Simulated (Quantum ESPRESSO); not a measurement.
# The (210) face of bcc Li (12-atom slab): surface electronic structure, part 3 of 3

Wanted: the bands by layer, the work function or ionisation potential, and valence spectra of the (210) face of bcc Li (12-atom slab).

Quantum ESPRESSO 7.5; DFT, PBEsol, plane waves, ultrasoft GBRV pseudopotentials, scalar-relativistic.

So far, work function, upper face (eV): step 7 (planar potential and vacuum level) 3.00.

**10. Constant-energy maps: self-consistent run**

Analysers record intensity over the zone at fixed energy, so the same weights are taken on a square grid of wave vectors.

Input file scf.in:

```
&control
  calculation = 'scf'
  prefix = 'pes'
  outdir = './tmp'
  pseudo_dir = './pp'
  tprnfor = .true.
/
&system
  ibrav = 0
  nat = 12
  ntyp = 1
  ecutwfc = 40.0
  ecutrho = 200.0
  occupations = 'smearing'
  nbnd = 29
  smearing = 'fd'
  degauss = 0.00367
/
&electrons
  conv_thr = 1.2e-08
  mixing_beta = 0.3
  electron_maxstep = 120
  mixing_mode = 'local-TF'
/
ATOMIC_SPECIES
Li 6.9400 li_pbesol_v1.4.uspp.F.UPF
CELL_PARAMETERS angstrom
 3.509300040 0.000000000 0.000000000
 0.000000000 7.847033530 0.000000000
 0.000000000 0.000000000 21.631736050
ATOMIC_POSITIONS crystal
Li 1.000000000 0.348143900 0.688922760
Li 0.500000000 0.023565970 0.656113180
Li 1.000000000 0.700974590 0.622406000
Li 0.500000000 0.404430860 0.582626990
Li 1.000000000 0.116666670 0.554413340
Li 0.500000000 0.816666670 0.518137780
Li 1.000000000 0.516666670 0.481862220
Li 0.500000000 0.216666670 0.445586660
Li 1.000000000 0.928902480 0.417373010
Li 0.500000000 0.632358750 0.377594000
Li 1.000000000 0.309767360 0.343886820
Li 0.500000000 -0.014810560 0.311077240
K_POINTS automatic
10 6 1 0 0 0
```

Launch:

```bash
$ OMP_NUM_THREADS=1 mpirun -n 8 pw.x -nk 4 -in scf.in > scf.out
```

Wall time 50 s (8 MPI ranks of Arm Neoverse V2, shared host); 6.6 min of CPU time.

**11. Constant-energy maps**

Input file bands.in:

```
&control
  calculation = 'bands'
  prefix = 'pes'
  outdir = './tmp'
  pseudo_dir = './pp'
  verbosity = 'high'
/
&system
  ibrav = 0
  nat = 12
  ntyp = 1
  ecutwfc = 40.0
  ecutrho = 200.0
  occupations = 'smearing'
  nbnd = 29
  smearing = 'fd'
  degauss = 0.00367
/
&electrons
  conv_thr = 1.2e-08
  mixing_beta = 0.3
  electron_maxstep = 120
  mixing_mode = 'local-TF'
  diago_full_acc = .true.
/
ATOMIC_SPECIES
Li 6.9400 li_pbesol_v1.4.uspp.F.UPF
CELL_PARAMETERS angstrom
 3.509300040 0.000000000 0.000000000
 0.000000000 7.847033530 0.000000000
 0.000000000 0.000000000 21.631736050
ATOMIC_POSITIONS crystal
Li 1.000000000 0.348143900 0.688922760
Li 0.500000000 0.023565970 0.656113180
Li 1.000000000 0.700974590 0.622406000
Li 0.500000000 0.404430860 0.582626990
Li 1.000000000 0.116666670 0.554413340
Li 0.500000000 0.816666670 0.518137780
Li 1.000000000 0.516666670 0.481862220
Li 0.500000000 0.216666670 0.445586660
Li 1.000000000 0.928902480 0.417373010
Li 0.500000000 0.632358750 0.377594000
Li 1.000000000 0.309767360 0.343886820
Li 0.500000000 -0.014810560 0.311077240
K_POINTS crystal
81
 0.38004010 -0.38627250 0.00000000 1
 0.45753510 -0.38627250 0.00000000 1
 -0.46496990 -0.38627250 0.00000000 1
 -0.38747490 -0.38627250 0.00000000 1
 -0.30998000 -0.38627250 0.00000000 1
 -0.23248500 -0.38627250 0.00000000 1
 ! [... 73 more points ...]
 -0.07749500 0.00000000 0.00000000 1
 0.00000000 0.00000000 0.00000000 1
```

Launch:

```bash
$ OMP_NUM_THREADS=1 mpirun -n 8 pw.x -nk 8 -in bands.in > bands.out
```

Wall time 1.9 min (8 MPI ranks); 16 min of CPU time.

A(k, E = +0.00 eV), top over kx and ky. Zero: Fermi level; centre [0, 0, 0]; axes [1, 0, 0], [0, 1, 0].

Ten even steps from '_' (0.11 eV⁻¹) to '@' (2.94 eV⁻¹):
```
**%%@@++..____%%++%%____..++@@%%**
::--@@==__..::------::..__==@@--::
::@@**==--..==______==..--==**@@::
**++@@--__::**--**--**::__--@@++**
::%%@@**__::==**::**==::__**@@%%::
==..::::##____..--..____##::::..==
==%%@@##____..**##**..____##@@%%==
====@@@@--..::##@@##::..--@@@@====
..%%++::%%__--______--__%%::++%%..
====@@@@--..::##@@##::..--@@@@====
==%%@@##____..**##**..____##@@%%==
==..::::##____..--..____##::::..==
::%%@@**__::==**::**==::__**@@%%::
**++@@--__::**--**--**::__--@@++**
::@@**==--..==______==..--==**@@::
::--@@==__..::------::..__==@@--::
**%%@@++..____%%++%%____..++@@%%**
```
Columns: kx (Å⁻¹) from -1.11 to 1.11; rows upwards: ky (Å⁻¹) from -1.11 to 1.11.

A(k, E = -0.50 eV), top over kx and ky. Zero: Fermi level; centre [0, 0, 0]; axes [1, 0, 0], [0, 1, 0].

Values in eV⁻¹, 12 rows by 16 columns, each cell a mean:
```
0.56 2.42 1.61 0.95 0.89 0.72 1.18 0.33 0.33 1.18 0.72 0.89 0.95 1.61 2.42 0.56
0.43 0.88 0.60 0.60 1.39 0.67 0.78 0.61 0.61 0.78 0.67 1.39 0.60 0.60 0.88 0.43
0.50 0.98 0.96 0.47 0.94 0.83 0.48 0.71 0.71 0.48 0.83 0.94 0.47 0.96 0.98 0.50
0.89 1.89 1.94 0.64 0.91 0.27 0.76 0.97 0.97 0.76 0.27 0.91 0.64 1.94 1.89 0.89
1.42 2.03 2.42 1.60 0.76 0.33 0.58 0.42 0.42 0.58 0.33 0.76 1.60 2.42 2.03 1.42
0.26 0.78 0.54 0.46 1.02 0.58 0.80 0.36 0.36 0.80 0.58 1.02 0.46 0.54 0.78 0.26
0.26 0.78 0.54 0.46 1.02 0.58 0.80 0.36 0.36 0.80 0.58 1.02 0.46 0.54 0.78 0.26
1.42 2.03 2.42 1.60 0.76 0.33 0.58 0.42 0.42 0.58 0.33 0.76 1.60 2.42 2.03 1.42
0.89 1.89 1.94 0.64 0.91 0.27 0.76 0.97 0.97 0.76 0.27 0.91 0.64 1.94 1.89 0.89
0.50 0.98 0.96 0.47 0.94 0.83 0.48 0.71 0.71 0.48 0.83 0.94 0.47 0.96 0.98 0.50
0.43 0.88 0.60 0.60 1.39 0.67 0.78 0.61 0.61 0.78 0.67 1.39 0.60 0.60 0.88 0.43
0.56 2.42 1.61 0.95 0.89 0.72 1.18 0.33 0.33 1.18 0.72 0.89 0.95 1.61 2.42 0.56
```
Columns: kx (Å⁻¹) from -1.11 to 1.11; rows upwards: ky (Å⁻¹) from -1.11 to 1.11.

Levels are drawn here with a half width of 0.05 eV, so heights of A(k,E) don't compare between steps with other widths.

In the map at +0.00 eV the intensity peaks 0.14 Å⁻¹ from the map's centre (the map runs past the first zone), and 62 % of the points pass 30 % of that peak; the grid step of 0.14 Å⁻¹ is coarse against sharp contours.

**12. Results**

* work function: 3.00 eV
* states held at the top: -2.29 eV at Y (44 % on each face); 2.55 eV at X (46 % on each face)

The Fermi level of the (210) face of bcc Li (12-atom slab) lies 3.00 eV below the vacuum. 2 levels of weight over 0.3 between −3.0 and 3.0 eV at the labelled points keep to the outer layers (over 36 % in the top region, under 6 % in the middle), as surface states do; of these the nearest to the zero is at -2.29 eV (Y). The slab's own atoms span 8.2 Å, so bulk bands appear as a few quantum-well levels, and states of the two faces can mix.

[Logs are printed without paths, hosts, clocks, repeated set-up lines and the standing remarks that a program may print on its own settings, such as how far it seeks lower states.]

[Hosts, paths, dates, database ids (printed as entryN), source tags and the programs' standing remarks are cut or masked in the printed files.]

[Maps of the electrostatic potential energy from the unnamed code leave out the sawtooth potential of an applied field or a dipole correction, so their vacuum need not be flat; work functions include it.]
